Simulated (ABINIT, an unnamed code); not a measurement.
## A GW chain in ABINIT: Na3P (P6_3/mmc)

Aim: the G0W0 gap of Na3P (P6_3/mmc) on LDA, step by step.

Main program and level: ABINIT 10.8.3; LDA and many-body steps on it, plane waves.

## Step 1: The starting structure

Symmetry: P6_3/mmc, No. 194, hexagonal system. Conventional cell: a = 4.980 Å, b = 4.980 Å, c = 8.797 Å, α = 90.00°, β = 90.00°, γ = 120.00°. Nearest to Na lie 3 P at 2.88 Å and 6 Na at 3.23 Å. Nearest to Na lie 4 P at 2.93 to 3.23 Å and 7 Na at 2.94 to 3.23 Å. Nearest to P lie 11 Na at 2.88 to 3.23 Å. Farther neighbours are not listed.

As a file:

```cif
data_structure
_symmetry_space_group_name_H-M 'P 1'
_symmetry_Int_Tables_number 1
_cell_length_a 4.9800
_cell_length_b 4.9800
_cell_length_c 8.7970
_cell_angle_alpha 90.000
_cell_angle_beta 90.000
_cell_angle_gamma 120.000
_cell_volume 188.94
loop_
_atom_site_label
_atom_site_type_symbol
_atom_site_fract_x
_atom_site_fract_y
_atom_site_fract_z
_atom_site_occupancy
Na1 Na 0.00000 0.00000 0.25000 1
Na2 Na 0.00000 0.00000 0.75000 1
Na3 Na 0.33333 0.66667 0.58300 1
Na4 Na 0.66667 0.33333 0.08300 1
Na5 Na 0.33333 0.66667 0.91700 1
Na6 Na 0.66667 0.33333 0.41700 1
P7 P 0.33333 0.66667 0.25000 1
P8 P 0.66667 0.33333 0.75000 1
```

The cell and positions come from the Crystallography Open Database and are kept as given unless a step says otherwise.

## Step 2: Ground state

This step: ABINIT 10.8.3; DFT, LDA, plane waves, norm-conserving pseudopotentials.

The ground-state density comes first.

Input file run.abi:

```
acell 3*1.0 Angstrom
rprim 
  4.979999999973 0.000000000006 0.000000000000
  -2.489999999992 4.312806510820 0.000000000000
  0.000000000000 0.000000000000 8.797000000000
ntypat 2
znucl 11 15
natom 8
typat 1 1 1 1 1 1 2 2
xred 
  0.000000000000 0.000000000000 0.250000000000
  0.000000000000 0.000000000000 0.750000000000
  0.333333333333 0.666666666667 0.583000000000
  0.666666666667 0.333333333333 0.083000000000
  0.333333333333 0.666666666667 0.917000000000
  0.666666666667 0.333333333333 0.417000000000
  0.333333333333 0.666666666667 0.250000000000
  0.666666666667 0.333333333333 0.750000000000
pp_dirpath "pseudos"
pseudos "Na.upf, P.upf"
ecut 38
ngkpt 6 6 4
nshiftk 1
shiftk 0 0 0
kptopt 1
chksymbreak 0
nband 40
occopt 1
tolvrs 1e-10
nstep 60
prtwf 0
optforces 0
optstress 0
indata_prefix "in"
outdata_prefix "out"
tmpdata_prefix "tmp"
```

Started as:

```console
> OMP_NUM_THREADS=1 mpirun -n 4 abinit run.abi > log
```

Numbers of over 12 decimals in the logs are rounded to 6 here.

Log:

```text
.Version 10.8.3 of ABINIT. v10.8.2 released Aug 2026.

 Symmetries : space group P6_3/m m c (#194); Bravais hP (primitive hexag.)
================================================================================
 Values of the parameters that define the memory need of the present run
     intxc =       0    ionmov =       0      iscf =       7    lmnmax =       6
     lnmax =       6     mgfft =      96  mpssoang =       3    mqgrid =    4614
     natom =       8  nloc_mem =       1    nspden =       1   nspinor =       1
    nsppol =       1      nsym =      24    n1xccc =    2501    ntypat =       2
    occopt =       1   xclevel =       1
-    mband =          40        mffmem =           1         mkmem =           6
       mpw =       14340          nfft =      279936          nkpt =          21
================================================================================
  Rough estimation (10% accuracy) of disk space for files :
================================================================================

--------------------------------------------------------------------------------
------------- Echo of variables that govern the present computation ------------
--------------------------------------------------------------------------------
 -outvars: echo values of preprocessed input variables --------
            acell      1.8897261259E+00  1.8897261259E+00  1.8897261259E+00 Bohr

      chksymbreak           0
             ecut      3.80000000E+01 Hartree
-          fftalg         312

              ixc       -1012
              kpt      0.00000000E+00  0.00000000E+00  0.00000000E+00
                       1.66666667E-01  0.00000000E+00  0.00000000E+00
                       3.33333333E-01  0.00000000E+00  0.00000000E+00
                       5.00000000E-01  0.00000000E+00  0.00000000E+00
                       1.66666667E-01  1.66666667E-01  0.00000000E+00
                       3.33333333E-01  1.66666667E-01  0.00000000E+00
                       3.33333333E-01  3.33333333E-01  0.00000000E+00
                       0.00000000E+00  0.00000000E+00  2.50000000E-01
                       1.66666667E-01  0.00000000E+00  2.50000000E-01
   [... 10 further rows ...]
                       3.33333333E-01  1.66666667E-01  5.00000000E-01
                       3.33333333E-01  3.33333333E-01  5.00000000E-01
         kptrlatt        6    0    0      0    6    0      0    0    4
          kptrlen      5.64650166E+01
P           mkmem           6
            natom           8
            nband          40
            ngfft          54      54      96
             nkpt          21
            nstep          60
             nsym          24
           ntypat           2
              occ      2.000000  2.000000  2.000000  2.000000  2.000000  2.000000
                       2.000000  2.000000  2.000000  2.000000  2.000000  2.000000
                       2.000000  2.000000  2.000000  2.000000  2.000000  2.000000
                       2.000000  2.000000  2.000000  2.000000  2.000000  2.000000
                       2.000000  2.000000  2.000000  2.000000  2.000000  2.000000
                       2.000000  2.000000  0.000000  0.000000  0.000000  0.000000
                       0.000000  0.000000  0.000000  0.000000
        optforces           0
        optstress           0
            prtwf           0
            rprim      4.9800000000E+00  6.0000000000E-12  0.0000000000E+00
[...]
spgroup         194

           tolvrs      1.00000000E-10

             xred     -5.5511151231E-17 -5.5511151231E-17  2.5000000000E-01
[...]
znucl       11.00000   15.00000

================================================================================

 chkinp: Checking input parameters for consistency.

================================================================================
== DATASET  1 ==================================================================
-   mpi_nproc: 4, omp_nthreads: 1 (-1 if OMP is not activated)

--- !DatasetInfo
iteration_state: {dtset: 1, }
dimensions: {natom: 8, nkpt: 21, mband: 40, nsppol: 1, nspinor: 1, nspden: 1, mpw: 14340, }
cutoff_energies: {ecut:  38.0, pawecutdg:  -1.0, }
electrons: {nelect:   6.40000000E+01, charge:   0.00000000E+00, occopt:   1.00000000E+00, tsmear:   1.00000000E-02, }

 Real(R)+Recip(G) space primitive vectors, cartesian coordinates (Bohr,Bohr^-1):
 R(1)=  9.4108361  0.0000000  0.0000000  G(1)=  0.1062605  0.0613495  0.0000000
 R(2)= -4.7054181  8.1500231  0.0000000  G(2)=  0.0000000  0.1226990  0.0000000
 R(3)=  0.0000000  0.0000000 16.6239207  G(3)=  0.0000000  0.0000000  0.0601543
 Unit cell volume ucvol=  1.2750303E+03 bohr^3
 Angles (23,13,12)=  9.00000000E+01  9.00000000E+01  1.20000000E+02 degrees

 getcut: wavevector=  0.0000  0.0000  0.0000  ngfft=  54  54  96
         ecut(hartree)=     38.000   => boxcut(ratio)=   2.06827

--- Pseudopotential description ------------------------------------------------
- Na Generated using ONCVPSP code by D. R. Hamann
- 11.00000   9.00000  180309                  znucl, zion, pspdat
12 -1012 1 -1 1968                            pspcod,pspxc,lmax,lloc,mmax
     nproj     2     2     0
  pspatm : epsatm=    9.37365322
         --- l  ekb(1:nproj) -->
[...]
pspatm: atomic psp has been read  and splines computed

- P Generated using ONCVPSP code by D. R. Hamann
- 15.00000   5.00000  180309                  znucl, zion, pspdat
12 -1012 2 -1 1298                            pspcod,pspxc,lmax,lloc,mmax
     nproj     2     2     2
  pspatm : epsatm=    7.03163270
         --- l  ekb(1:nproj) -->
[...]
pspatm: atomic psp has been read  and splines computed

   4.49953182E+03                                ecore*ucvol(ha*bohr**3)
--------------------------------------------------------------------------------

_setup2: Arith. and geom. avg. npw (full set) are   14266.368   14266.350

================================================================================

--- !BeginCycle
iteration_state: {dtset: 1, }
solver: {iscf: 7, nstep: 60, nline: 4, wfoptalg: 0, }
tolerances: {tolvrs: 1.00E-10, }

     iter   Etot(hartree)      deltaE(h)  residm     vres2
 ETOT  1  -286.96052163892    -2.870E+02 4.436E-01 1.384E+03
 ETOT  2  -287.68194943737    -7.214E-01 6.777E-03 1.339E+02
 ETOT  3  -287.70006631479    -1.812E-02 1.205E-03 5.418E+00
 ETOT  4  -287.70038552069    -3.192E-04 8.771E-04 4.069E-01
 ETOT  5  -287.70040201272    -1.649E-05 1.493E-04 3.401E-02
 ETOT  6  -287.70040344285    -1.430E-06 1.592E-04 1.694E-03
 ETOT  7  -287.70040386281    -4.200E-07 1.380E-04 1.999E-04
 ETOT  8  -287.70040390318    -4.036E-08 1.763E-04 4.174E-06
 ETOT  9  -287.70040390338    -2.051E-10 1.306E-04 1.822E-07
 ETOT 10  -287.70040390343    -4.883E-11 1.546E-04 1.679E-09
 ETOT 11  -287.70040390343     2.331E-12 9.490E-05 1.271E-10
 ETOT 12  -287.70040390342     1.035E-11 1.070E-04 4.192E-12

 At SCF step   12       vres2   =  4.19E-12 < tolvrs=  1.00E-10 =>converged.

--- !ResultsGS
iteration_state: {dtset: 1, }
comment   : Summary of ground state results
lattice_vectors:
- [  9.4108361,   0.0000000,   0.0000000, ]
- [ -4.7054181,   8.1500231,   0.0000000, ]
- [  0.0000000,   0.0000000,  16.6239207, ]
lattice_lengths: [   9.41084,    9.41084,   16.62392, ]
lattice_angles: [ 90.000,  90.000, 120.000, ] # degrees, (23, 13, 12)
lattice_volume:   1.2750303E+03
convergence: {deltae:  1.035E-11, res2:  4.192E-12, residm:  1.070E-04, diffor:  0.000E+00, }
etotal    :  -2.87700404E+02
entropy   :   0.00000000E+00
fermie    :   5.01679618E-02
cartesian_stress_tensor: null
pressure_GPa: null
xred      :
- [ -5.5511E-17,  -5.5511E-17,   2.5000E-01, Na]
- [ -5.5511E-17,  -5.5511E-17,   7.5000E-01, Na]
- [  3.3333E-01,   6.6667E-01,   5.8300E-01, Na]
- [  6.6667E-01,   3.3333E-01,   8.3000E-02, Na]
- [  3.3333E-01,   6.6667E-01,   9.1700E-01, Na]
- [  6.6667E-01,   3.3333E-01,   4.1700E-01, Na]
- [  3.3333E-01,   6.6667E-01,   2.5000E-01,  P]
- [  6.6667E-01,   3.3333E-01,   7.5000E-01,  P]
cartesian_forces: null
force_length_stats: {min: null, max: null, mean: null, }

 Integrated electronic density in atomic spheres:
 ------------------------------------------------
 Atom  Sphere_radius  Integrated_density
[...]
================================================================================

 ----iterations are completed or convergence reached----

 Mean square residual over all n,k,spin=   25.464E-08; max=  10.697E-05
 reduced coordinates (array xred) for    8 atoms
[...]
0.666666666667      0.333333333333      0.083000000000
       0.333333333333      0.666666666667      0.917000000000
       0.666666666667      0.333333333333      0.417000000000
       0.333333333333      0.666666666667      0.250000000000
       0.666666666667      0.333333333333      0.750000000000
 rms dE/dt=  0.0000E+00; max dE/dt=  0.0000E+00; dE/dt below (all hartree)
    1       0.000000000000      0.000000000000      0.000000000000
    2       0.000000000000      0.000000000000      0.000000000000
    3       0.000000000000      0.000000000000      0.000000000000
    4       0.000000000000      0.000000000000      0.000000000000
    5       0.000000000000      0.000000000000      0.000000000000
    6       0.000000000000      0.000000000000      0.000000000000
    7       0.000000000000      0.000000000000      0.000000000000
    8       0.000000000000      0.000000000000      0.000000000000

 cartesian coordinates (angstrom) at end:
    1     -0.000000    -0.000000     2.199250
    2     -0.000000    -0.000000     6.597750
    3     -3.67e-12     2.875204     5.128651
    4      2.490000     1.437602     0.730151
    5     -3.67e-12     2.875204     8.066849
    6      2.490000     1.437602     3.668349
    7     -3.67e-12     2.875204     2.199250
    8      2.490000     1.437602     6.597750
 length scales=  1.889726125908  1.889726125908  1.889726125908 bohr
              =  1.000000000000  1.000000000000  1.000000000000 angstroms
 prteigrs : about to open file out_EIG
 Fermi (or HOMO) energy (hartree) =   0.05017   Average Vxc (hartree)=  -0.30109
 Eigenvalues (hartree) for nkpt=  21  k points:
 kpt#   1, nband= 40, wtk=  0.00694, kpt=  0.0000  0.0000  0.0000 (reduced coord)
  -1.83373   -1.83346   -1.83344   -1.83317   -1.82200   -1.82200   -0.82490   -0.82460
  -0.82460   -0.82449   -0.82411   -0.82411   -0.82317   -0.82317   -0.82266   -0.82266
  -0.82159   -0.82111   -0.81434   -0.81419   -0.81122   -0.81122   -0.81121   -0.81121
  -0.25548   -0.24611   -0.03130    0.04414    0.04539    0.04539    0.05017    0.05017
   0.06227    0.13410    0.20112    0.21600    0.21600    0.21725    0.24116    0.24116
 prteigrs : prtvol=0 or 1, do not print more k-points.

--- !EnergyTerms
iteration_state     : {dtset: 1, }
comment             : Components of total free energy in Hartree
kinetic             :  1.71392625933177E+02
hartree             :  1.13440809508079E+02
xc                  : -4.41283475106900E+01
Ewald energy        : -1.38471581213648E+02
psp_core            :  3.52896065396601E+00
local_psp           : -3.06451637179608E+02
non_local_psp       : -8.70112340946959E+01
total_energy        : -2.87700403903420E+02
total_energy_eV     : -7.82872681374069E+03
band_energy         : -5.22688753540931E+01

== END DATASET(S) ==============================================================
================================================================================

 -outvars: echo values of variables after computation  --------
           etotal     -2.8770040390E+02
            nband          40
             nkpt          21
          spgroup         194
 [... the other variables as echoed above ...]

 Calculation completed.
```

It took 2.7 min on 4 MPI ranks of Arm Neoverse V1, shared host; peak memory 0.67 GiB; 11 min of CPU time.

Numbers from this step:

```
total energy               : -7828.7268 eV
gap                        : 0.3293 eV
k of the valence top       : 0, 0, 0
k of the conduction bottom : 0, 0, 0
least direct gap           : 0.3293 eV
```

The gap is direct, at Γ.

(Part 1 of 3 ends here.)

[Paths, hosts, dates, memory and timing lines, banners, echoed tables and standing remarks are left out of the program output.]

[Logs are printed without paths, hosts, clocks, repeated set-up lines and the standing remarks that a program may print on its own settings, such as how far it seeks lower states.]

[Runs of the session that timed out or met a known fault of the program may be left out.]

[Hosts, paths, dates, database ids (printed as entryN), source tags and the programs' standing remarks are cut or masked in the printed files.]

[G0W0 gaps are taken among the corrected bands and points alone; a level outside them can change the order at an edge.]

[Where the unnamed code stands beside ABINIT at settings called matched, ABINIT's density can come from a denser mesh and the files from another edition; pairs whose starting gaps differed by over 0.03 eV were left out, so agreement reads better than it is.]
